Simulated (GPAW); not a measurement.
SnP (I4mm), P K edge of atom 2, with 1 Sn at 2.55 Å and 4 Sn at 2.74 Å (distorted square pyramidal, site symmetry 4mm). Method: GPAW, LDA, excited-electron core hole (neutral cell), 8-atom cell with 5.4 Å between holes, 5×5×5 k points, dipole transitions, Gaussian full width 0.9 eV up to 4 eV, rising linearly to 3.5 eV at 25 eV.

```xyz
2
Lattice="-1.9155 1.9155 2.9815 1.9155 -1.9155 2.9815 1.9155 1.9155 -2.9815" Properties=species:S:1:pos:R:3 pbc="T T T"
Sn    0.0000    0.0000    0.0000
P     0.0000    0.0000    2.5522
```

Energy from the lowest empty level; a common scale on which the isotropic spectrum has a mean of 1 over the first 20 eV.

```tsv
E (eV)	curve 1	curve 2
-2.00	0.00	0.00
-1.25	0.00	0.00
-0.50	0.10	0.25
0.25	0.54	1.13
1.00	0.71	0.60
1.75	2.04	0.88
2.50	2.82	1.61
3.25	1.89	2.12
4.00	1.75	2.81
4.75	1.49	1.84
5.50	1.24	1.44
6.25	0.89	1.24
7.00	0.79	1.07
7.75	0.46	0.76
8.50	0.39	0.47
9.25	0.50	0.42
10.00	0.72	0.40
10.75	1.04	0.43
11.50	1.19	0.56
12.25	1.04	0.75
13.00	0.86	0.84
13.75	0.81	0.82
14.50	0.84	0.81
15.25	0.87	0.84
16.00	0.84	0.86
16.75	0.80	0.82
17.50	0.78	0.78
18.25	0.78	0.76
19.00	0.78	0.78
19.75	0.75	0.81
20.50	0.72	0.86
21.25	0.72	0.92
22.00	0.73	0.98
22.75	0.77	1.06
23.50	0.84	1.12
24.25	0.92	1.16
25.00	0.98	1.15
25.75	1.01	1.09
26.50	0.99	1.00
27.25	0.95	0.91
28.00	0.91	0.83
28.75	0.92	0.80
29.50	0.97	0.81
30.25	1.02	0.86
```

Question: The curves are for the electric vector along different Cartesian axes of the cell as given, averaged over the symmetry-equivalent atoms. Which is which?

Curve 1: along z (c), main maxima 2.3 eV (3.07) and 11.4 eV (1.19). Curve 2: along x (⊥ c) (the other in-plane axis gives the same curve within 3 %), main maxima 0.3 eV (1.13), 3.9 eV (2.82) and 15.8 eV (0.86). A K edge sees empty p states on the absorber. Each direction probes the empty orbitals that point along it. The primitive cell holds an odd number of electrons, so a spin-paired run has to come out metallic; that is right for a metal, but some such compounds are magnetic or distorted insulators. The holes are only 5.4 Å apart, so the shape is probably not converged with cell size; no larger cell was run here.

Wall times of the underlying runs (GPAW, LDA, SnP, cutoff 430 eV), all on 2 MPI ranks of Arm Neoverse V1, shared host:

| run | atoms | k-mesh | spectrum's k-mesh | empty bands | core hole | wall time |
| --- | --- | --- | --- | --- | --- | --- |
| SCF | 2 | 9×9×9 | – | – | – | 10 s |
| core-level spectrum | 8 | 4×4×4 | 5×5×5 | 107 | XCH | 3.6 min |

[Banner, clock and machine lines of the logs are left out without a mark of their own.]

[Logs are printed without paths, hosts, clocks, repeated set-up lines and the standing remarks that a program may print on its own settings, such as how far it seeks lower states.]

[Hosts, paths, dates, database ids (printed as entryN), source tags and the programs' standing remarks are cut or masked in the printed files.]

[Lists of maxima count a maximum above −3 eV only where it reaches 4 % of the highest in the window and stands out from its surroundings by 2 % of it (1.5 % where it reaches 55 %); shoulders and weaker maxima are passed over, and of the rest the first, up to two pre-edge ones and the few strongest are named.]
